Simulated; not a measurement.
# Which site? S in place of P in glassy 61P2O5-28SrO-11Al2O3 (mol %) (97 atoms)

At which site of glassy 61P2O5-28SrO-11Al2O3 (mol %) (97 atoms) does S in place of P cost least, and what about the site decides it?

Main program and level: unnamed code; Kohn-Sham DFT, PBE, PAW (set soft_2), plane waves.

### Step 1. Starting point

The cell holds 97 atoms: 22 P, 5 Sr, 4 Al and 66 O. Its edges and angles: a = 11.092 Å, b = 11.092 Å, c = 11.092 Å, α = 90.0°, β = 90.0°, γ = 90.0°. 97 atoms (22 P, 5 Sr, 4 Al, 66 O) placed at random at 2.77 g/cm³, melted at 4000 K for 10 ps at fixed volume with the Morse and Coulomb pair potential with partial charges (Pedone, Malavasi, Menziani, Cormack and Segre, J. Phys. Chem. B 110, 11780 (2006)). Quenched from 4000 K to 300 K at 500 K/ps and fixed volume, held 10 ps at zero pressure.

What the set-up can't give: The quench rate of 500 K/ps far exceeds what a furnace or splat quench reaches, so expect more defects and frozen-in strain than in a real sample. The starting topology of bonds comes from the classical model, and needn't be the one that DFT or experiment would give. Sampling is at Γ alone, for a cell whose shortest periodic width is 11 Å.

### Step 2. Single point at the start

A single point comes first, to see the forces before anything moves.

Input file input.yaml:

```yaml
crystal:
  lattice:
    - [11.09234, 0.0, 0.0]
    - [0.0, 11.09234, 0.0]
    - [0.0, 0.0, 11.09234]
  atoms:
    - { symbol: P, position: [0.42168, 0.49255, 0.64361] }
    - { symbol: P, position: [0.22494, 0.91284, 0.40971] }
    - { symbol: P, position: [0.44825, 0.81542, 0.96527] }
    - { symbol: P, position: [0.09013, 0.64054, 0.73732] }
    - { symbol: P, position: [0.9796, 0.30938, 0.7935] }
    - { symbol: P, position: [0.69205, 0.44258, 0.57523] }
    - { symbol: P, position: [0.31883, 0.35939, 0.0155] }
    - { symbol: P, position: [0.13614, 0.18466, 0.13593] }
    - { symbol: P, position: [0.83237, 0.97508, 0.38557] }
    - { symbol: P, position: [0.58268, 0.42027, 0.08921] }
    - { symbol: P, position: [0.94626, 0.22133, 0.33217] }
    - { symbol: P, position: [0.02591, 0.82325, 0.25865] }
    - { symbol: P, position: [0.72288, 0.11785, 0.04063] }
    - { symbol: P, position: [0.78094, 0.70154, 0.57711] }
    - { symbol: P, position: [0.95757, 0.55678, 0.28459] }
    - { symbol: P, position: [0.68783, 0.32335, 0.33172] }
    - { symbol: P, position: [0.3599, 0.76728, 0.58895] }
    - { symbol: P, position: [0.40475, 0.25408, 0.76909] }
    - { symbol: P, position: [0.30196, 0.43487, 0.38559] }
    - { symbol: P, position: [0.8416, 0.87812, 0.97168] }
    - { symbol: P, position: [0.24491, 0.6217, 0.96469] }
    - { symbol: P, position: [0.6465, 0.83222, 0.77404] }
    - { symbol: Sr, position: [0.56218, 0.01021, 0.48761] }
    - { symbol: Sr, position: [0.00352, 0.95084, 0.64847] }
    - { symbol: Sr, position: [0.91185, 0.54421, 0.00337] }
    - { symbol: Sr, position: [0.43869, 0.10172, 0.25111] }
    - { symbol: Sr, position: [0.64381, 0.72618, 0.23497] }
    - { symbol: Al, position: [0.70129, 0.2973, 0.83082] }
    - { symbol: Al, position: [0.04805, 0.43148, 0.52751] }
    - { symbol: Al, position: [0.04541, 0.06283, 0.88649] }
    - { symbol: Al, position: [0.32108, 0.98834, 0.7793] }
    - { symbol: O, position: [0.89771, 0.09169, 0.35382] }
    - { symbol: O, position: [0.02326, 0.47907, 0.19967] }
    - { symbol: O, position: [0.4402, 0.5207, 0.7837] }
    - { symbol: O, position: [0.22089, 0.09796, 0.19875] }
    - { symbol: O, position: [0.7204, 0.96046, 0.31398] }
    - { symbol: O, position: [0.81419, 0.19334, 0.10808] }
    - { symbol: O, position: [0.36931, 0.35197, 0.6796] }
    - { symbol: O, position: [0.82527, 0.55181, 0.24467] }
    - { symbol: O, position: [0.31874, 0.53663, 0.29861] }
    - { symbol: O, position: [0.99733, 0.88648, 0.14275] }
    - { symbol: O, position: [0.1784, 0.01608, 0.8192] }
    - { symbol: O, position: [0.60418, 0.94478, 0.71692] }
    - { symbol: O, position: [0.26208, 0.80487, 0.49461] }
    - { symbol: O, position: [0.48396, 0.79431, 0.53522] }
    - { symbol: O, position: [0.56085, 0.48337, 0.60913] }
    - { symbol: O, position: [0.34563, 0.85739, 0.69544] }
    - { symbol: O, position: [0.00087, 0.68802, 0.27474] }
    - { symbol: O, position: [0.82328, 0.29508, 0.32081] }
    - { symbol: O, position: [0.53187, 0.26853, 0.79796] }
    - { symbol: O, position: [0.81899, 0.97691, 0.5183] }
    - { symbol: O, position: [0.19261, 0.61022, 0.83647] }
    - { symbol: O, position: [0.07477, 0.35652, 0.88293] }
    - { symbol: O, position: [0.65878, 0.38635, 0.98048] }
    - { symbol: O, position: [0.98712, 0.17124, 0.79183] }
    - { symbol: O, position: [0.76336, 0.558, 0.59343] }
    - { symbol: O, position: [0.13615, 0.98961, 0.47157] }
    - { symbol: O, position: [0.03697, 0.22149, 0.22707] }
    - { symbol: O, position: [0.68689, 0.40689, 0.44316] }
    - { symbol: O, position: [0.28175, 0.48906, 0.99888] }
    - { symbol: O, position: [0.70213, 0.74866, 0.67969] }
    - { symbol: O, position: [0.22943, 0.2868, 0.09118] }
    - { symbol: O, position: [0.93145, 0.87982, 0.34709] }
    - { symbol: O, position: [0.71858, 0.34225, 0.66171] }
    - { symbol: O, position: [0.82166, 0.75818, 0.03206] }
    - { symbol: O, position: [0.7559, 0.86486, 0.85739] }
    - { symbol: O, position: [0.00118, 0.27354, 0.44565] }
    - { symbol: O, position: [0.57876, 0.55144, 0.11181] }
    - { symbol: O, position: [0.76956, 0.98365, 0.04004] }
    - { symbol: O, position: [0.99596, 0.35647, 0.66872] }
    - { symbol: O, position: [0.37343, 0.12968, 0.72842] }
    - { symbol: O, position: [0.07938, 0.13386, 0.0256] }
    - { symbol: O, position: [0.54712, 0.79102, 0.86778] }
    - { symbol: O, position: [0.11975, 0.77134, 0.70558] }
    - { symbol: O, position: [0.85706, 0.34529, 0.8465] }
    - { symbol: O, position: [0.9523, 0.92997, 0.91311] }
    - { symbol: O, position: [0.35176, 0.71398, 0.9635] }
    - { symbol: O, position: [0.59873, 0.13223, 0.09634] }
    [... 13 atom lines left out ...]
    - { symbol: O, position: [0.63305, 0.36618, 0.21115] }
    - { symbol: O, position: [0.36325, 0.6327, 0.62298] }
    - { symbol: O, position: [0.34217, 0.28661, 0.8932] }
    - { symbol: O, position: [0.34112, 0.31167, 0.33273] }
    - { symbol: O, position: [0.96236, 0.51352, 0.41745] }
    - { symbol: O, position: [0.39446, 0.93267, 0.91749] }
kpoints:
  mp_grid: { grid: [1, 1, 1] }
hamiltonian:
  xc: pbe
scf:
  occupations: { method: fermi_dirac, width: 0.025 }
output:
  forces: true
```

Started as:

```
$ dft run input.yaml --threads 4 --pin off --max-ram 8192MiB --backend cpu --events-out ev --progress --plain --runs-dir out
```

Numbers of over 12 decimals in the logs are rounded to 6 here.

Log:

```text
[...]
Pseudopotentials: kind: paw
Pseudopotential: P, paw, valence charge 5, recommended cutoff 420 eV (normal), P.paw
Pseudopotential: Sr, paw, valence charge 10, recommended cutoff 420 eV (normal), Sr.paw
Pseudopotential: Al, paw, valence charge 3, recommended cutoff 420 eV (normal), Al.paw
Pseudopotential: O, paw, valence charge 6, recommended cutoff 420 eV (normal), O.paw
[...]
Crystal: 97 atoms, lattice volume = 1364.802 Å³
Basis set: ecut = 420 eV, 26745 PW (Γ), exchange–correlation on 150×150×150 points (8 copies of the dense FFT grid, shifted against one another)
Bands: 381, of which v1, the nominal top of the filled ones, is band 284 counted from 1 (283 counted from 0)
Symmetry: 1 space group operations
Space group: P1 (ITA 1), of the structure as read, at distance tolerance 1.1e-4 Å
k-points: 1
[...]
Initial density: superposition of atomic densities (neutral atoms: chi_scale 0, normalization atom), corrected by the library's trained network
Initial wavefunctions: pseudopotential atomic-orbital guess
[...]
SCF iter   1: F=—  HF=-73988.581107 eV  |F-HF|=—  |Δ(HF+E_count)|=         —  Δρ=5.85e-3  dr2=9.01e-1  ethr=1.77e-3  ⟨swp⟩=8.0  Hψ=2161  notcnv=0  defer=75
preconditioner: auto → Resta (q_TF=auto, 2.357 Å⁻¹)  ε∞=3.2  [insulator: Δε(μ)=2.227 eV  Ē_g=16.071 eV  σ=0.025 eV  W_gap=1.00  n_scr=304 (ndim 8)  ℏωp=23.7 eV  f_vac=0.171  D(μ)=0.00/eV (n_scr^D=0)  ε∞_Penn≈3.2]
SCF iter   2: F=—  HF=-73988.359033 eV  |F-HF|=—  |Δ(HF+E_count)|=   2.22e-1  Δρ=3.03e-3  dr2=2.17e-1  ethr=1.59e-4  ⟨swp⟩=3.0  Hψ=682  notcnv=0  defer=92
SCF iter   3: F=—  HF=-73988.299605 eV  |F-HF|=—  |Δ(HF+E_count)|=   5.94e-2  Δρ=1.37e-3  dr2=6.84e-2  ethr=3.82e-5  ⟨swp⟩=3.0  Hψ=624  notcnv=0  defer=40
automatic band count: iteration 3 solves 329 bands in place of 381: the levels show a gap, and the empty bands left out lie too high to hold charge; the band table lists the bands solved (type scf.n_extra_bands for more)
SCF iter   4: F=—  HF=-73988.276130 eV  |F-HF|=—  |Δ(HF+E_count)|=   2.35e-2  Δρ=6.57e-4  dr2=7.41e-3  ethr=1.20e-5  ⟨swp⟩=5.0  Hψ=539  notcnv=0  defer=40
SCF iter   5: F=—  HF=-73988.275212 eV  |F-HF|=—  |Δ(HF+E_count)|=   9.18e-4  Δρ=3.90e-4  dr2=1.92e-3  ethr=1.30e-6  ⟨swp⟩=4.0  Hψ=639  notcnv=0  defer=38
[...]
SCF iter  10: F=—  HF=-73988.272836 eV  |F-HF|=—  |Δ(HF+E_count)|=   1.20e-7  Δρ=4.04e-6  dr2=2.23e-7  ethr=2.16e-10  ⟨swp⟩=3.0  Hψ=559  notcnv=0  defer=38
SCF iter  11: F=-73988.272836 eV  HF=-73988.272836 eV  |F-HF|=1.31e-8  |Δ(HF+E_count)|=   8.17e-8  Δρ=1.29e-6  dr2=2.70e-8  ethr=1.76e-11  ⟨swp⟩=6.0  Hψ=1259  notcnv=0
SCF 1 converged in 11 iterations: F = -73988.272836 eV  dr2 = 2.70e-8
[...]
SCF converged after 11 iterations
Free energy (F): -73988.272836 eV
Harris-Foulkes:  -73988.272836 eV  (|F-HF|=1.31e-8)
Internal energy: -73988.272836 eV  (E = F + TS)
E sigma→0 (E₀):  -73988.272836 eV
Fermi energy:    5.820940 eV
--- Per-component energies (eV) ---
[...]
Σ components = -73988.272836   (vs F -73988.272836, Δ=0.00e0)
--- Forces (eV/Å), atoms counted from 1 ---
  atom   1  P     -1.03292192     0.70670911     2.25112576
  atom   2  P      0.16109135     0.19564890     2.96081907
  atom   3  P     -0.01388221     3.15574326     1.88885079
  atom   4  P     -2.14105308     2.34360788    -0.59170493
[...]
atom  97  O     -0.59911729     0.35975862    -0.00152254
  max |Σ_I F_I| component: 1.31e-4 eV/Å
```

The job ended after 16 s (4 threads of Arm Neoverse V1, shared host; peak memory 1.7 GiB).

In the SCF lines HF is the Harris–Foulkes energy and dr2 the Hartree energy of the density residual, in eV; the loop may stop once dr2 is under the threshold and the program's other checks hold. Hψ counts applications of the Hamiltonian.

The r.m.s. force at the start is 1.6 eV/Å.

### Step 3. Relaxation

The atoms are relaxed in the fixed cell, aiming at the force tolerance of the input.

Input file input.yaml:

```yaml
crystal:
  lattice:
    - [11.09234, 0.0, 0.0]
    - [0.0, 11.09234, 0.0]
    - [0.0, 0.0, 11.09234]
  atoms:
    [... the 97 atom lines of step 2 ...]
kpoints:
  mp_grid: { grid: [1, 1, 1] }
hamiltonian:
  xc: pbe
scf:
  occupations: { method: fermi_dirac, width: 0.025 }
output:
  forces: true
relax:
  f_tol: 0.05
  max_steps: 120
```

Log:

```text
[...]
Crystal: 97 atoms, lattice volume = 1364.802 Å³
Basis set: ecut = 420 eV, 26745 PW (Γ), exchange–correlation on 150×150×150 points (8 copies of the dense FFT grid, shifted against one another)
Bands: 381, of which v1, the nominal top of the filled ones, is band 284 counted from 1 (283 counted from 0)
Symmetry: 1 space group operations
[...]
k-points: 1
[...]
SCF iter   1: F=—  HF=-73988.581107 eV  |F-HF|=—  |Δ(HF+E_count)|=         —  Δρ=5.85e-3  dr2=9.01e-1  ethr=1.77e-3  ⟨swp⟩=8.0  Hψ=2161  notcnv=0  defer=75
[...]
SCF iter   6: F=—  HF=-73988.272770 eV  |F-HF|=—  |Δ(HF+E_count)|=   9.75e-5  Δρ=1.31e-4  dr2=2.22e-4  ethr=3.47e-7  ⟨swp⟩=3.0  Hψ=559  notcnv=0  defer=90
SCF iter   7: F=-73988.272813 eV  HF=-73988.272822 eV  |F-HF|=9.62e-6  |Δ(HF+E_count)|=   5.24e-5  Δρ=6.59e-5  dr2=5.25e-5  ethr=1.10e-8  ⟨swp⟩=4.0  Hψ=1557  notcnv=0
SCF 1 converged in 7 iterations: F = -73988.272813 eV  dr2 = 5.25e-5
[...]
relax step   1: F+E_penalty+E_count = -73988.27281282 eV  Δ(F+E_penalty+E_count) = +0.000e0 eV  max|allowed force component| = 5.665e0 eV/Å  Δτ_max = 0.0000 Å  (7 SCF iters, dr2 threshold 6.25e-5 eV, accepted)
[...]
relax step   2: F+E_penalty+E_count = -73993.10563222 eV  Δ(F+E_penalty+E_count) = -4.833e0 eV  max|allowed force component| = 4.045e0 eV/Å  Δτ_max = 0.1978 Å  (7 SCF iters, dr2 threshold 1.00e-4 eV, accepted)
[...]
relax step   3: F+E_penalty+E_count = -73998.00427353 eV  Δ(F+E_penalty+E_count) = -4.899e0 eV  max|allowed force component| = 1.336e0 eV/Å  Δτ_max = 0.1922 Å  (7 SCF iters, dr2 threshold 1.00e-4 eV, accepted)
relax step   4: F+E_penalty+E_count = -73999.57712699 eV  Δ(F+E_penalty+E_count) = -1.573e0 eV  max|allowed force component| = 1.249e0 eV/Å  Δτ_max = 0.2000 Å  (7 SCF iters, dr2 threshold 1.00e-4 eV, accepted)
relax step   5: F+E_penalty+E_count = -74000.62431902 eV  Δ(F+E_penalty+E_count) = -1.047e0 eV  max|allowed force component| = 7.398e-1 eV/Å  Δτ_max = 0.1986 Å  (7 SCF iters, dr2 threshold 1.00e-4 eV, accepted)
relax step   6: F+E_penalty+E_count = -74001.38983125 eV  Δ(F+E_penalty+E_count) = -7.655e-1 eV  max|allowed force component| = 7.567e-1 eV/Å  Δτ_max = 0.2000 Å  (7 SCF iters, dr2 threshold 1.00e-4 eV, accepted)
relax step   7: F+E_penalty+E_count = -74001.79628888 eV  Δ(F+E_penalty+E_count) = -4.065e-1 eV  max|allowed force component| = 7.739e-1 eV/Å  Δτ_max = 0.1907 Å  (7 SCF iters, dr2 threshold 1.00e-4 eV, accepted)
relax step   8: F+E_penalty+E_count = -74002.34846498 eV  Δ(F+E_penalty+E_count) = -5.522e-1 eV  max|allowed force component| = 5.369e-1 eV/Å  Δτ_max = 0.2000 Å  (6 SCF iters, dr2 threshold 1.00e-4 eV, accepted)
relax step   9: F+E_penalty+E_count = -74002.69096517 eV  Δ(F+E_penalty+E_count) = -3.425e-1 eV  max|allowed force component| = 8.802e-1 eV/Å  Δτ_max = 0.1949 Å  (7 SCF iters, dr2 threshold 1.00e-4 eV, accepted)
relax step  10: F+E_penalty+E_count = -74003.00400222 eV  Δ(F+E_penalty+E_count) = -3.130e-1 eV  max|allowed force component| = 5.749e-1 eV/Å  Δτ_max = 0.2000 Å  (6 SCF iters, dr2 threshold 1.00e-4 eV, accepted)
relax step  11: F+E_penalty+E_count = -74003.17527658 eV  Δ(F+E_penalty+E_count) = -1.713e-1 eV  max|allowed force component| = 5.123e-1 eV/Å  Δτ_max = 0.1914 Å  (6 SCF iters, dr2 threshold 1.00e-4 eV, accepted)
relax step  12: F+E_penalty+E_count = -74003.37535447 eV  Δ(F+E_penalty+E_count) = -2.001e-1 eV  max|allowed force component| = 5.310e-1 eV/Å  Δτ_max = 0.2000 Å  (6 SCF iters, dr2 threshold 1.00e-4 eV, accepted)
relax step  13: F+E_penalty+E_count = -74003.42747743 eV  Δ(F+E_penalty+E_count) = -5.212e-2 eV  max|allowed force component| = 8.178e-1 eV/Å  Δτ_max = 0.1947 Å  (6 SCF iters, dr2 threshold 1.00e-4 eV, accepted)
relax step  14: F+E_penalty+E_count = -74003.50030741 eV  Δ(F+E_penalty+E_count) = -7.283e-2 eV  max|allowed force component| = 3.827e-1 eV/Å  Δτ_max = 0.1325 Å  (6 SCF iters, dr2 threshold 1.00e-4 eV, accepted)
relax step  15: F+E_penalty+E_count = -74003.60939618 eV  Δ(F+E_penalty+E_count) = -1.091e-1 eV  max|allowed force component| = 3.373e-1 eV/Å  Δτ_max = 0.2000 Å  (7 SCF iters, dr2 threshold 3.21e-5 eV, accepted)
relax step  16: F+E_penalty+E_count = -74003.72244950 eV  Δ(F+E_penalty+E_count) = -1.131e-1 eV  max|allowed force component| = 3.296e-1 eV/Å  Δτ_max = 0.1952 Å  (7 SCF iters, dr2 threshold 2.49e-5 eV, accepted)
relax step  17: F+E_penalty+E_count = -74003.81138331 eV  Δ(F+E_penalty+E_count) = -8.893e-2 eV  max|allowed force component| = 3.499e-1 eV/Å  Δτ_max = 0.1985 Å  (6 SCF iters, dr2 threshold 8.44e-5 eV, accepted)
relax step  18: F+E_penalty+E_count = -74003.93811465 eV  Δ(F+E_penalty+E_count) = -1.267e-1 eV  max|allowed force component| = 4.316e-1 eV/Å  Δτ_max = 0.1953 Å  (6 SCF iters, dr2 threshold 1.00e-4 eV, accepted)
relax step  19: F+E_penalty+E_count = -74004.08654647 eV  Δ(F+E_penalty+E_count) = -1.484e-1 eV  max|allowed force component| = 5.287e-1 eV/Å  Δτ_max = 0.1949 Å  (6 SCF iters, dr2 threshold 1.00e-4 eV, accepted)
relax step  20: F+E_penalty+E_count = -74004.20240526 eV  Δ(F+E_penalty+E_count) = -1.159e-1 eV  max|allowed force component| = 5.672e-1 eV/Å  Δτ_max = 0.1950 Å  (6 SCF iters, dr2 threshold 1.00e-4 eV, accepted)
relax step  21: F+E_penalty+E_count = -74004.41098308 eV  Δ(F+E_penalty+E_count) = -2.086e-1 eV  max|allowed force component| = 3.264e-1 eV/Å  Δτ_max = 0.2000 Å  (6 SCF iters, dr2 threshold 1.00e-4 eV, accepted)
relax step  22: F+E_penalty+E_count = -74004.51426088 eV  Δ(F+E_penalty+E_count) = -1.033e-1 eV  max|allowed force component| = 6.051e-1 eV/Å  Δτ_max = 0.1339 Å  (7 SCF iters, dr2 threshold 3.53e-5 eV, accepted)
relax step  23: F+E_penalty+E_count = -74004.60195107 eV  Δ(F+E_penalty+E_count) = -8.769e-2 eV  max|allowed force component| = 8.019e-1 eV/Å  Δτ_max = 0.1162 Å  (6 SCF iters, dr2 threshold 1.00e-4 eV, accepted)
relax step  24: F+E_penalty+E_count = -74004.70694132 eV  Δ(F+E_penalty+E_count) = -1.050e-1 eV  max|allowed force component| = 3.619e-1 eV/Å  Δτ_max = 0.2000 Å  (6 SCF iters, dr2 threshold 1.00e-4 eV, accepted)
relax step  25: F+E_penalty+E_count = -74004.78728042 eV  Δ(F+E_penalty+E_count) = -8.034e-2 eV  max|allowed force component| = 4.015e-1 eV/Å  Δτ_max = 0.1035 Å  (7 SCF iters, dr2 threshold 2.67e-5 eV, accepted)
relax step  26: F+E_penalty+E_count = -74004.78937501 eV  Δ(F+E_penalty+E_count) = -2.095e-3 eV  max|allowed force component| = 3.548e-1 eV/Å  Δτ_max = 0.2000 Å  (7 SCF iters, dr2 threshold 3.28e-5 eV, accepted)
relax step  27: F+E_penalty+E_count = -74004.86782711 eV  Δ(F+E_penalty+E_count) = -7.845e-2 eV  max|allowed force component| = 1.779e-1 eV/Å  Δτ_max = 0.1206 Å  (6 SCF iters, dr2 threshold 9.83e-5 eV, accepted)
relax step  28: F+E_penalty+E_count = -74004.81351547 eV  Δ(F+E_penalty+E_count) = +5.431e-2 eV  max|allowed force component| = 7.798e-1 eV/Å  Δτ_max = 0.2000 Å  (8 SCF iters, dr2 threshold 7.96e-6 eV, rejected (line search))
relax step  29: F+E_penalty+E_count = -74004.89205853 eV  Δ(F+E_penalty+E_count) = -2.423e-2 eV  max|allowed force component| = 7.874e-2 eV/Å  Δτ_max = 0.0668 Å  (10 SCF iters, accepted)
relax step  30: F+E_penalty+E_count = -74004.88918584 eV  Δ(F+E_penalty+E_count) = +2.873e-3 eV  max|allowed force component| = 2.585e-1 eV/Å  Δτ_max = 0.1000 Å  (9 SCF iters, rejected (line search))
[...]
relax step  31: F+E_penalty+E_count = -74004.90144996 eV  Δ(F+E_penalty+E_count) = -9.391e-3 eV  max|allowed force component| = 4.618e-2 eV/Å  Δτ_max = 0.0491 Å  (9 SCF iters, accepted)
SCF converged after 9 iterations
Free energy (F): -74004.901450 eV
[...]
Internal energy: -74004.901450 eV  (E = F + TS)
E sigma→0 (E₀):  -74004.901450 eV
Fermi energy:    5.434866 eV
[...]
Σ components = -74004.901450   (vs F -74004.901450, Δ=0.00e0)
--- Forces (eV/Å), atoms counted from 1 ---
  atom   1  P      0.01132172    -0.02256853     0.00882817
  atom   2  P     -0.00385672     0.00909800     0.00256628
  atom   3  P     -0.02124641     0.00674663    -0.00780727
  atom   4  P     -0.00523145    -0.00911143    -0.00672696
[...]
atom  97  O      0.00060163    -0.01403300     0.00132328
  max |Σ_I F_I| component: 1.04e-5 eV/Å
--- Relaxed structure (31 steps of the walk, 29 accepted, 0 SCFs on fresh bases) ---
  F+E_penalty+E_count = -74004.90144996 eV   max|allowed force component| = 4.618e-2 eV/Å
  atoms:
    - { symbol: P, position: [0.441195, 0.552402, 0.587175] }
    - { symbol: P, position: [0.223837, 0.958453, 0.424179] }
    - { symbol: P, position: [0.458711, 0.799547, 0.969424] }
    - { symbol: P, position: [0.097682, 0.640618, 0.719621] }
[...]
- { symbol: O, position: [0.367198, 0.892442, 0.927885] }
```

Elapsed: 5.9 min, on 4 threads; peak memory 1.7 GiB; 23 min of CPU time.

The relaxation converged after 31 steps, 16.6 eV below its start, with a largest force component of 0.046 eV/Å.

[end of part 1 of 2]

[Logs are printed without paths, hosts, clocks, repeated set-up lines and the standing remarks that a program may print on its own settings, such as how far it seeks lower states.]

[Hosts, paths, dates, database ids (printed as entryN), source tags and the programs' standing remarks are cut or masked in the printed files.]
